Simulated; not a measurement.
# Preparing Rb2SiF6 (Fm-3m) as a host crystal, part 2 of 3

Before any defect goes in: Rb2SiF6 (Fm-3m) at rest, and how it screens a charge.

Plane-wave PAW DFT, PBEsol; relaxation of the host's cell and atoms; PAW set soft_1 (the session's first sound run).

So far, mean electronic dielectric tensor: step 3 (dielectric tensors of the host) 1.95. The relaxed cell has a = 8.419 Å (conventional setting).

## (4) Primitive cell on a dense mesh

A dense mesh gives the host's converged energy, against which the supercell's sampling is tested.

This step: plane-wave PAW DFT, PBEsol; single point of the host's primitive cell on a dense mesh; PAW set soft_1.

dense/input.yaml reads:

```yaml
crystal:
  lattice:
    - [0.0, 4.2096277774, 4.2096277774]
    - [4.2096277774, 0.0, 4.2096277774]
    - [4.2096277774, 4.2096277774, 0.0]
  atoms:
    - { symbol: Rb, position: [0.75, 0.75, 0.75] }
    - { symbol: Rb, position: [0.25, 0.25, 0.25] }
    - { symbol: Si, position: [0.0, 0.0, 0.0] }
    - { symbol: F, position: [0.7973442714, 0.2026557286, 0.7973442714] }
    - { symbol: F, position: [0.2026557286, 0.2026557286, 0.7973442714] }
    - { symbol: F, position: [0.7973442714, 0.7973442714, 0.2026557286] }
    - { symbol: F, position: [0.2026557286, 0.7973442714, 0.2026557286] }
    - { symbol: F, position: [0.2026557286, 0.7973442714, 0.7973442714] }
    - { symbol: F, position: [0.7973442714, 0.2026557286, 0.2026557286] }
basis:
  ecutwfc: 420
  xc_grid: 2
hamiltonian:
  xc: pbesol
  pseudopotentials: { kind: paw, paw: { folder: soft_1 }, xc_functional: pbe }
kpoints:
  mp_grid: { grid: [6, 6, 6] }
scf:
  occupations: { method: fermi_dirac, width: 0.01 }
  max_iter: 80
```

On the command line:

```bash
> dft run input.yaml --threads 4 --pin off --max-ram 15073MiB --backend cpu --events-out ev --progress --plain --runs-dir out
```

Numbers of over 12 decimals in the logs are rounded to 6 here.

What it wrote:

```text
[...]
Crystal: 9 atoms, lattice volume = 149.197 Å³
Basis set: ecut = 420 eV, 2891 PW (Γ), exchange–correlation on 80×80×80 points (8 copies of the dense FFT grid, shifted against one another)
Bands: 41, of which v1, the nominal top of the filled ones, is band 32 counted from 1 (31 counted from 0)
Symmetry: 48 space group operations
[...]
k-points: 16 of 216
[...]
SCF iter   1: F=—  HF=-11875.454625 eV  |F-HF|=—  |Δ(HF+E_count)|=         —  Δρ=8.34e-2  dr2=1.31e1  ethr=3.10e-3  ⟨swp⟩=7.9  Hψ=3313  notcnv=0
[...]
SCF iter   9: F=-11870.164688 eV  HF=-11870.164688 eV  |F-HF|=1.21e-8  |Δ(HF+E_count)|=   6.86e-7  Δρ=1.99e-6  dr2=6.94e-9  ethr=1.87e-10  ⟨swp⟩=1.0  Hψ=1725  notcnv=0
SCF 1 converged in 9 iterations: F = -11870.164688 eV  dr2 = 6.94e-9
[...]
SCF converged after 9 iterations
Free energy (F): -11870.164688 eV
[...]
Internal energy: -11870.164688 eV  (E = F + TS)
E sigma→0 (E₀):  -11870.164688 eV
Fermi energy:    4.400338 eV
[...]
```

The job ended after 1.6 s (4 threads of Arm Neoverse V2, shared host; peak memory 0.46 GiB; 5.5 s of CPU time).

## (5) Self-consistent run

This step: plane-wave PAW DFT, PBEsol; single point of the defect-free supercell, a test of its k-points; PAW set soft_1.

System of this step: Rb2SiF6 (Fm-3m). Symmetry: Fm-3m, No. 225, cubic system. The conventional cell has a = 8.419 Å, b = 8.419 Å, c = 8.419 Å, α = 90.00°, β = 90.00°, γ = 90.00°. Rb has 12 F at 3.00 Å nearest. Nearest to Si lie 6 F at 1.71 Å. Nearest to F lie 1 Si at 1.71 Å and 4 Rb at 3.00 Å. Farther neighbours and most contacts between anions are not listed.

pristine.sampling/input.yaml reads:

```yaml
crystal:
  lattice:
    - [8.4192555548, 0.0, 0.0]
    - [0.0, 8.4192555548, 0.0]
    - [0.0, 0.0, 8.4192555548]
  atoms:
    - { symbol: Rb, position: [0.25, 0.25, 0.75] }
    - { symbol: Rb, position: [0.25, 0.75, 0.25] }
    - { symbol: Rb, position: [0.75, 0.25, 0.25] }
    - { symbol: Rb, position: [0.75, 0.75, 0.75] }
    - { symbol: Rb, position: [0.25, 0.25, 0.25] }
    - { symbol: Rb, position: [0.25, 0.75, 0.75] }
    - { symbol: Rb, position: [0.75, 0.25, 0.75] }
    - { symbol: Rb, position: [0.75, 0.75, 0.25] }
    - { symbol: Si, position: [0.0, 0.0, 0.0] }
    - { symbol: Si, position: [0.0, 0.5, 0.5] }
    - { symbol: Si, position: [0.5, 0.0, 0.5] }
    - { symbol: Si, position: [0.5, 0.5, 0.0] }
    - { symbol: F, position: [0.0, 0.2973442714, 0.5] }
    - { symbol: F, position: [0.0, 0.7973442714, 0.0] }
    - { symbol: F, position: [0.5, 0.2973442714, 0.0] }
    - { symbol: F, position: [0.5, 0.7973442714, 0.5] }
    - { symbol: F, position: [0.0, 0.0, 0.2026557286] }
    - { symbol: F, position: [0.0, 0.5, 0.7026557286] }
    - { symbol: F, position: [0.5, 0.0, 0.7026557286] }
    - { symbol: F, position: [0.5, 0.5, 0.2026557286] }
    - { symbol: F, position: [0.0, 0.0, 0.7973442714] }
    - { symbol: F, position: [0.0, 0.5, 0.2973442714] }
    - { symbol: F, position: [0.5, 0.0, 0.2973442714] }
    - { symbol: F, position: [0.5, 0.5, 0.7973442714] }
    - { symbol: F, position: [0.0, 0.2026557286, 0.0] }
    - { symbol: F, position: [0.0, 0.7026557286, 0.5] }
    - { symbol: F, position: [0.5, 0.2026557286, 0.5] }
    - { symbol: F, position: [0.5, 0.7026557286, 0.0] }
    - { symbol: F, position: [0.2973442714, 0.0, 0.5] }
    - { symbol: F, position: [0.2973442714, 0.5, 0.0] }
    - { symbol: F, position: [0.7973442714, 0.0, 0.0] }
    - { symbol: F, position: [0.7973442714, 0.5, 0.5] }
    - { symbol: F, position: [0.2026557286, 0.0, 0.0] }
    - { symbol: F, position: [0.2026557286, 0.5, 0.5] }
    - { symbol: F, position: [0.7026557286, 0.0, 0.5] }
    - { symbol: F, position: [0.7026557286, 0.5, 0.0] }
basis:
  ecutwfc: 420
  xc_grid: 2
hamiltonian:
  xc: pbesol
  pseudopotentials: { kind: paw, paw: { folder: soft_1 }, xc_functional: pbe }
kpoints:
  mp_grid: { grid: [1, 1, 1] }
scf:
  occupations: { method: fermi_dirac, width: 0.01 }
  max_iter: 80
```

What it wrote:

```text
[...]
Crystal: 36 atoms, lattice volume = 596.789 Å³
Basis set: ecut = 420 eV, 11633 PW (Γ), exchange–correlation on 120×120×120 points (8 copies of the dense FFT grid, shifted against one another)
Bands: 164, of which v1, the nominal top of the filled ones, is band 128 counted from 1 (127 counted from 0)
Symmetry: 192 space group operations
[...]
k-points: 1
[...]
SCF iter   1: F=—  HF=-47501.747314 eV  |F-HF|=—  |Δ(HF+E_count)|=         —  Δρ=8.32e-2  dr2=5.21e1  ethr=3.10e-3  ⟨swp⟩=6.0  Hψ=709  notcnv=0  defer=12
[...]
SCF iter   9: F=-47480.616945 eV  HF=-47480.616945 eV  |F-HF|=8.51e-8  |Δ(HF+E_count)|=   3.03e-6  Δρ=2.09e-6  dr2=2.79e-8  ethr=2.33e-10  ⟨swp⟩=3.0  Hψ=328  notcnv=0
SCF 1 converged in 9 iterations: F = -47480.616945 eV  dr2 = 2.79e-8
[...]
SCF converged after 9 iterations
Free energy (F): -47480.616945 eV
[...]
Internal energy: -47480.616945 eV  (E = F + TS)
E sigma→0 (E₀):  -47480.616945 eV
Fermi energy:    4.393375 eV
[...]
```

Wall time 1.9 s (4 threads); peak memory 0.6 GiB; 6.2 s of CPU time.

This step gave:

```
energy over dense mesh : 0.001161 eV/atom
```

## (6) Defect free supercell relaxed from its symmetric sites

This cell, the one that will hold the defects, is built from the relaxed host. Its coarser k-points can move the atoms a little, so it is relaxed from the symmetric sites, as the reference for the test of stability.

This step: plane-wave PAW DFT, PBEsol; relaxation of the defect-free supercell from its symmetric sites; PAW set soft_1.

pristine.symmetric/input.yaml, as its differences from pristine.sampling/input.yaml of step 5:

```diff
@@ -53 +53,12 @@
   max_iter: 80
+output:
+  forces: true
+relax:
+  f_tol: 0.01
+  max_steps: 60
+  escape_saddle: false
+checkpoint:
+  write: "../pristine.symmetric.run"
+  compress: false
+  write_wavefunctions: false
+  write_every: 100000
```

What it wrote:

```text
[...]
Crystal: 36 atoms, lattice volume = 596.789 Å³
Basis set: ecut = 420 eV, 11633 PW (Γ), exchange–correlation on 120×120×120 points (8 copies of the dense FFT grid, shifted against one another)
Bands: 164, of which v1, the nominal top of the filled ones, is band 128 counted from 1 (127 counted from 0)
Symmetry: 192 space group operations
[...]
k-points: 1
[...]
SCF iter   1: F=—  HF=-47501.747314 eV  |F-HF|=—  |Δ(HF+E_count)|=         —  Δρ=8.32e-2  dr2=5.21e1  ethr=3.10e-3  ⟨swp⟩=6.0  Hψ=709  notcnv=0  defer=12
[...]
SCF iter   9: F=-47480.616945 eV  HF=-47480.616945 eV  |F-HF|=6.87e-8  |Δ(HF+E_count)|=   3.31e-6  Δρ=1.97e-6  dr2=3.10e-8  ethr=2.68e-10  ⟨swp⟩=2.0  Hψ=476  notcnv=0
SCF 1 converged in 9 iterations: F = -47480.616945 eV  dr2 = 3.10e-8
[...]
relax step   1: F+E_penalty+E_count = -47480.61694550 eV  Δ(F+E_penalty+E_count) = +0.000e0 eV  max|allowed force component| = 6.159e-3 eV/Å  Δτ_max = 0.0000 Å  (9 SCF iters, dr2 threshold 2.50e-6 eV, accepted)
[...]
SCF iter   3: F=-47480.616946 eV  HF=-47480.616945 eV  |F-HF|=1.43e-8  |Δ(HF+E_count)|=   7.89e-9  Δρ=2.79e-6  dr2=2.55e-8  ethr=3.84e-11  ⟨swp⟩=2.0  Hψ=528  notcnv=0
SCF 2 converged in 3 iterations: F = -47480.616946 eV  dr2 = 2.55e-8
relax step   2: F+E_penalty+E_count = -47480.61694550 eV  Δ(F+E_penalty+E_count) = -3.485e-9 eV  max|allowed force component| = 6.159e-3 eV/Å  Δτ_max = 0.0000 Å  (3 SCF iters, accepted)
SCF converged after 3 iterations
Free energy (F): -47480.616946 eV
[...]
Internal energy: -47480.616946 eV  (E = F + TS)
E sigma→0 (E₀):  -47480.616946 eV
Fermi energy:    4.393363 eV
[...]
--- Forces (eV/Å), atoms counted from 1 ---
  atom   1  Rb     0.00000000    -0.00000000     0.00000000
  atom   2  Rb     0.00000000    -0.00000000     0.00000000
  atom   3  Rb     0.00000000    -0.00000000     0.00000000
  atom   4  Rb     0.00000000    -0.00000000     0.00000000
  atom   5  Rb    -0.00000000    -0.00000000     0.00000000
  atom   6  Rb     0.00000000     0.00000000     0.00000000
  atom   7  Rb     0.00000000    -0.00000000     0.00000000
  atom   8  Rb     0.00000000    -0.00000000    -0.00000000
  atom   9  Si     0.00000000     0.00000000     0.00000000
  atom  10  Si     0.00000000    -0.00000000    -0.00000000
  atom  11  Si     0.00000000     0.00000000    -0.00000000
  atom  12  Si     0.00000000     0.00000000     0.00000000
  atom  13  F      0.00000000     0.00615850     0.00000000
  atom  14  F      0.00000000     0.00615850     0.00000000
  atom  15  F      0.00000000     0.00615850     0.00000000
  atom  16  F      0.00000000     0.00615850     0.00000000
  atom  17  F      0.00000000    -0.00000000    -0.00615850
  atom  18  F      0.00000000    -0.00000000    -0.00615850
  atom  19  F      0.00000000     0.00000000    -0.00615850
  atom  20  F      0.00000000     0.00000000    -0.00615850
  atom  21  F      0.00000000    -0.00000000     0.00615850
  atom  22  F      0.00000000     0.00000000     0.00615850
  atom  23  F      0.00000000    -0.00000000     0.00615850
  atom  24  F      0.00000000     0.00000000     0.00615850
  atom  25  F      0.00000000    -0.00615850    -0.00000000
  atom  26  F      0.00000000    -0.00615850    -0.00000000
  atom  27  F      0.00000000    -0.00615850    -0.00000000
  atom  28  F      0.00000000    -0.00615850    -0.00000000
  atom  29  F      0.00615850    -0.00000000    -0.00000000
  atom  30  F      0.00615850    -0.00000000     0.00000000
  atom  31  F      0.00615850    -0.00000000     0.00000000
  atom  32  F      0.00615850    -0.00000000     0.00000000
  atom  33  F     -0.00615850     0.00000000    -0.00000000
  atom  34  F     -0.00615850     0.00000000    -0.00000000
  atom  35  F     -0.00615850    -0.00000000     0.00000000
  atom  36  F     -0.00615850    -0.00000000    -0.00000000
  max |Σ_I F_I| component: 3.30e-17 eV/Å
--- Relaxed structure (2 steps of the walk, 2 accepted, 0 SCFs on fresh bases) ---
  F+E_penalty+E_count = -47480.61694550 eV   max|allowed force component| = 6.159e-3 eV/Å
  atoms:
    - { symbol: Rb, position: [0.250000, 0.250000, 0.750000] }
    - { symbol: Rb, position: [0.250000, 0.750000, 0.250000] }
    - { symbol: Rb, position: [0.750000, 0.250000, 0.250000] }
    - { symbol: Rb, position: [0.750000, 0.750000, 0.750000] }
    - { symbol: Rb, position: [0.250000, 0.250000, 0.250000] }
    - { symbol: Rb, position: [0.250000, 0.750000, 0.750000] }
    - { symbol: Rb, position: [0.750000, 0.250000, 0.750000] }
    - { symbol: Rb, position: [0.750000, 0.750000, 0.250000] }
    - { symbol: Si, position: [0.0, 0.0, 0.0] }
    - { symbol: Si, position: [0.0, 0.500000, 0.500000] }
    - { symbol: Si, position: [0.500000, 0.0, 0.500000] }
    - { symbol: Si, position: [0.500000, 0.500000, 0.0] }
    - { symbol: F, position: [0.0, 0.2973442714, 0.500000] }
    - { symbol: F, position: [0.0, 0.7973442714, 0.0] }
    - { symbol: F, position: [0.500000, 0.2973442714, 0.0] }
    - { symbol: F, position: [0.500000, 0.7973442714, 0.500000] }
    - { symbol: F, position: [0.0, 0.0, 0.202656] }
    - { symbol: F, position: [0.0, 0.500000, 0.702656] }
    - { symbol: F, position: [0.500000, 0.0, 0.702656] }
    - { symbol: F, position: [0.500000, 0.500000, 0.202656] }
    - { symbol: F, position: [0.0, 0.0, 0.7973442714] }
    - { symbol: F, position: [0.0, 0.500000, 0.2973442714] }
    - { symbol: F, position: [0.500000, 0.0, 0.2973442714] }
    - { symbol: F, position: [0.500000, 0.500000, 0.7973442714] }
    - { symbol: F, position: [0.0, 0.202656, 0.0] }
    - { symbol: F, position: [0.0, 0.702656, 0.500000] }
    - { symbol: F, position: [0.500000, 0.202656, 0.500000] }
    - { symbol: F, position: [0.500000, 0.702656, 0.0] }
    - { symbol: F, position: [0.2973442714, 0.0, 0.500000] }
    - { symbol: F, position: [0.2973442714, 0.500000, 0.0] }
    - { symbol: F, position: [0.7973442714, 0.0, 0.0] }
    - { symbol: F, position: [0.7973442714, 0.500000, 0.500000] }
    - { symbol: F, position: [0.202656, 0.0, 0.0] }
    - { symbol: F, position: [0.202656, 0.500000, 0.500000] }
    - { symbol: F, position: [0.702656, 0.0, 0.500000] }
    - { symbol: F, position: [0.702656, 0.500000, 0.0] }
```

Elapsed: 3.4 s, on 4 threads; peak memory 0.63 GiB; 12 s of CPU time.

Hardly anything moved in the relaxation; the energy changed by under 0.2 meV an atom.

(Continued in part 3 of 3.)

[Logs are printed without paths, hosts, clocks, repeated set-up lines and the standing remarks that a program may print on its own settings, such as how far it seeks lower states.]

[Hosts, paths, dates, database ids (printed as entryN), source tags and the programs' standing remarks are cut or masked in the printed files.]

[Runs of the host that timed out are not shown.]

[For some hosts the program warned that the k-mesh of the response run may be too coarse for force constants and the static dielectric constant; such warnings are not always shown.]
